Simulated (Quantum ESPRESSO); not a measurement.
Consider MgTi2O4 (I-4m2).

```cif
data_structure
_symmetry_space_group_name_H-M 'P 1'
_symmetry_Int_Tables_number 1
_cell_length_a 5.1360
_cell_length_b 5.1360
_cell_length_c 5.1360
_cell_angle_alpha 132.769
_cell_angle_beta 132.769
_cell_angle_gamma 69.017
_cell_volume 71.66
loop_
_atom_site_label
_atom_site_type_symbol
_atom_site_fract_x
_atom_site_fract_y
_atom_site_fract_z
_atom_site_occupancy
Ti1 Ti 0.75000 0.25000 0.50000 1
Ti2 Ti 0.50000 0.50000 0.00000 1
Mg3 Mg 0.25000 0.75000 0.50000 1
O4 O 0.00040 0.50040 0.50000 1
O5 O 0.25489 0.25489 0.00000 1
O6 O 0.49960 0.99960 0.50000 1
O7 O 0.74511 0.74511 0.00000 1
```

Absorber: atom 2, with 4 O at 2.06 Å and 2 O at 2.07 Å (octahedral, site symmetry -4m2). Method: Quantum ESPRESSO XSpectra, PBEsol, excited-electron core hole (neutral cell), 14-atom cell with 5.1 Å between holes, 5×5×4 k points, dipole transitions, Lorentzian half width 0.47 eV up to 4 eV, rising linearly to 4 eV at 25 eV.

Where do the maxima of the Ti K edge fall?

Main maxima up to 30 eV above the zero (height): 3.5 eV (0.25), 17.4 eV (2.19) and 29.6 eV (1.45). A K edge sees empty p states. The first eV above the zero hold little dipole weight, as the lowest empty bands are of d character; the main edge, of 4p character, rises through 0.6 near 7 eV above the zero. The total-energy difference is 4979.19 eV. One term is added: -22.82 eV, since the hole is spin-paired here and a spin-polarised one costs that much less in the free atom (computed apart). The photon energy is then 4956.37 eV. The tabulated edge of the element is 4966 eV. The functional leaves an error in such absolute values: in the free atom PBEsol prices this hole 6.2 eV below PBE (computed apart), and PBE is itself good to a few eV.

The Ti K spectrum (energy from the energy zero of the input (xe0, at the border of filled and empty states); intensity scaled to a mean of 1 over the first 20 eV; the points at xe0, where the cut of filled states can leave a spike, are interpolated; polarised curves are means over the symmetry-equivalent atoms):

| E (eV) | isotropic | ε ⊥ c | ε ∥ c |
| --- | --- | --- | --- |
| -2.0 | 0.02 | 0.02 | 0.02 |
| -1.5 | 0.03 | 0.03 | 0.02 |
| -1.0 | 0.03 | 0.03 | 0.03 |
| -0.5 | 0.03 | 0.03 | 0.03 |
| 0.0 | 0.04 | 0.04 | 0.04 |
| 0.5 | 0.05 | 0.05 | 0.04 |
| 1.0 | 0.07 | 0.07 | 0.06 |
| 1.5 | 0.09 | 0.10 | 0.07 |
| 2.0 | 0.10 | 0.12 | 0.07 |
| 2.5 | 0.12 | 0.14 | 0.07 |
| 3.0 | 0.17 | 0.22 | 0.07 |
| 3.5 | 0.25 | 0.33 | 0.08 |
| 4.0 | 0.21 | 0.27 | 0.10 |
| 4.5 | 0.19 | 0.21 | 0.15 |
| 5.0 | 0.21 | 0.21 | 0.22 |
| 5.5 | 0.28 | 0.25 | 0.34 |
| 6.0 | 0.38 | 0.32 | 0.50 |
| 6.5 | 0.49 | 0.42 | 0.63 |
| 7.0 | 0.58 | 0.53 | 0.68 |
| 7.5 | 0.66 | 0.63 | 0.72 |
| 8.0 | 0.73 | 0.71 | 0.76 |
| 8.5 | 0.77 | 0.76 | 0.79 |
| 9.0 | 0.80 | 0.80 | 0.82 |
| 9.5 | 0.84 | 0.83 | 0.86 |
| 10.0 | 0.89 | 0.88 | 0.92 |
| 10.5 | 0.95 | 0.93 | 1.00 |
| 11.0 | 1.01 | 0.99 | 1.07 |
| 11.5 | 1.07 | 1.04 | 1.13 |
| 12.0 | 1.13 | 1.09 | 1.19 |
| 12.5 | 1.19 | 1.15 | 1.26 |
| 13.0 | 1.27 | 1.23 | 1.34 |
| 13.5 | 1.36 | 1.33 | 1.42 |
| 14.0 | 1.47 | 1.44 | 1.53 |
| 14.5 | 1.60 | 1.58 | 1.65 |
| 15.0 | 1.74 | 1.72 | 1.80 |
| 15.5 | 1.89 | 1.87 | 1.94 |
| 16.0 | 2.02 | 2.00 | 2.07 |
| 16.5 | 2.12 | 2.11 | 2.16 |
| 17.0 | 2.18 | 2.17 | 2.21 |
| 17.5 | 2.19 | 2.18 | 2.20 |
| 18.0 | 2.15 | 2.15 | 2.15 |
| 18.5 | 2.08 | 2.09 | 2.07 |
| 19.0 | 1.99 | 2.00 | 1.98 |
| 19.5 | 1.90 | 1.91 | 1.89 |
| 20.0 | 1.81 | 1.81 | 1.80 |
| 20.5 | 1.72 | 1.72 | 1.71 |
| 21.0 | 1.64 | 1.64 | 1.63 |
| 21.5 | 1.57 | 1.58 | 1.56 |
| 22.0 | 1.51 | 1.52 | 1.50 |
| 22.5 | 1.46 | 1.47 | 1.44 |
| 23.0 | 1.42 | 1.43 | 1.40 |
| 23.5 | 1.39 | 1.41 | 1.37 |
| 24.0 | 1.38 | 1.39 | 1.35 |
| 24.5 | 1.36 | 1.38 | 1.34 |
| 25.0 | 1.36 | 1.37 | 1.34 |
| 25.5 | 1.36 | 1.37 | 1.34 |
| 26.0 | 1.37 | 1.38 | 1.35 |
| 26.5 | 1.38 | 1.39 | 1.37 |
| 27.0 | 1.39 | 1.40 | 1.38 |
| 27.5 | 1.41 | 1.41 | 1.39 |
| 28.0 | 1.42 | 1.43 | 1.41 |
| 28.5 | 1.43 | 1.44 | 1.41 |
| 29.0 | 1.44 | 1.45 | 1.42 |
| 29.5 | 1.45 | 1.46 | 1.41 |
| 30.0 | 1.44 | 1.46 | 1.41 |
| 30.5 | 1.44 | 1.46 | 1.39 |
| 31.0 | 1.42 | 1.45 | 1.37 |
| 31.5 | 1.40 | 1.43 | 1.34 |
| 32.0 | 1.37 | 1.40 | 1.31 |

The unit cell's mesh shows no gap over 0.35 eV. That is right for a metallic compound; for a small-gap or correlated insulator it would be the fault of the functional or of the assumed magnetic order, and the hole would be screened too well. Quadrupole 1s→3d transitions, which feed the pre-edge, are not in the dipole spectrum. The crystal has 2 inequivalent Ti sites and not all are shown here, while a measurement adds them all. The holes are only 5.1 Å apart, so the shape is probably not converged with cell size; no larger cell was run here. Lifetime broadening is put in by hand, and intensities beyond about 20 eV depend on it and on the partial waves. The structure is a computed Materials Project entry and may be a hypothetical form.

Measured cost of the runs behind these results (PBEsol, MgTi2O4, cutoff 58 Ry), on shared hosts:

| program | run | atoms | k-mesh | core hole | hardware | wall time |
| --- | --- | --- | --- | --- | --- | --- |
| Quantum ESPRESSO's pw.x | SCF | 7 | 9×9×9 | – | 4 MPI ranks of Intel Xeon Platinum 8488C (Sapphire Rapids) | 87 s |
| Quantum ESPRESSO's pw.x | SCF | 14 | 5×5×5 | XCH | 4 MPI ranks of Intel Xeon Platinum 8488C (Sapphire Rapids) | 2.2 min |
| Quantum ESPRESSO's xspectra.x | a stored spectrum broadened anew | 14 | 5×5×4 | XCH | 1 thread of Intel Xeon Platinum 8488C (Sapphire Rapids) | 5.6 s |

Each time is that of one step. Some steps read the files of earlier runs, which need not all be listed here.

[Banner, clock and machine lines of the logs are left out without a mark of their own.]

[Logs are printed without paths, hosts, clocks, repeated set-up lines and the standing remarks that a program may print on its own settings, such as how far it seeks lower states.]

[Hosts, paths, dates, database ids (printed as entryN), source tags and the programs' standing remarks are cut or masked in the printed files.]

[Lists of maxima count a maximum above −3 eV only where it reaches 4 % of the highest in the window and stands out from its surroundings by 2 % of it (1.5 % where it reaches 55 %); shoulders and weaker maxima are passed over, and of the rest the first, up to two pre-edge ones and the few strongest are named.]

[This study's Quantum ESPRESSO runs used version 7.5.]
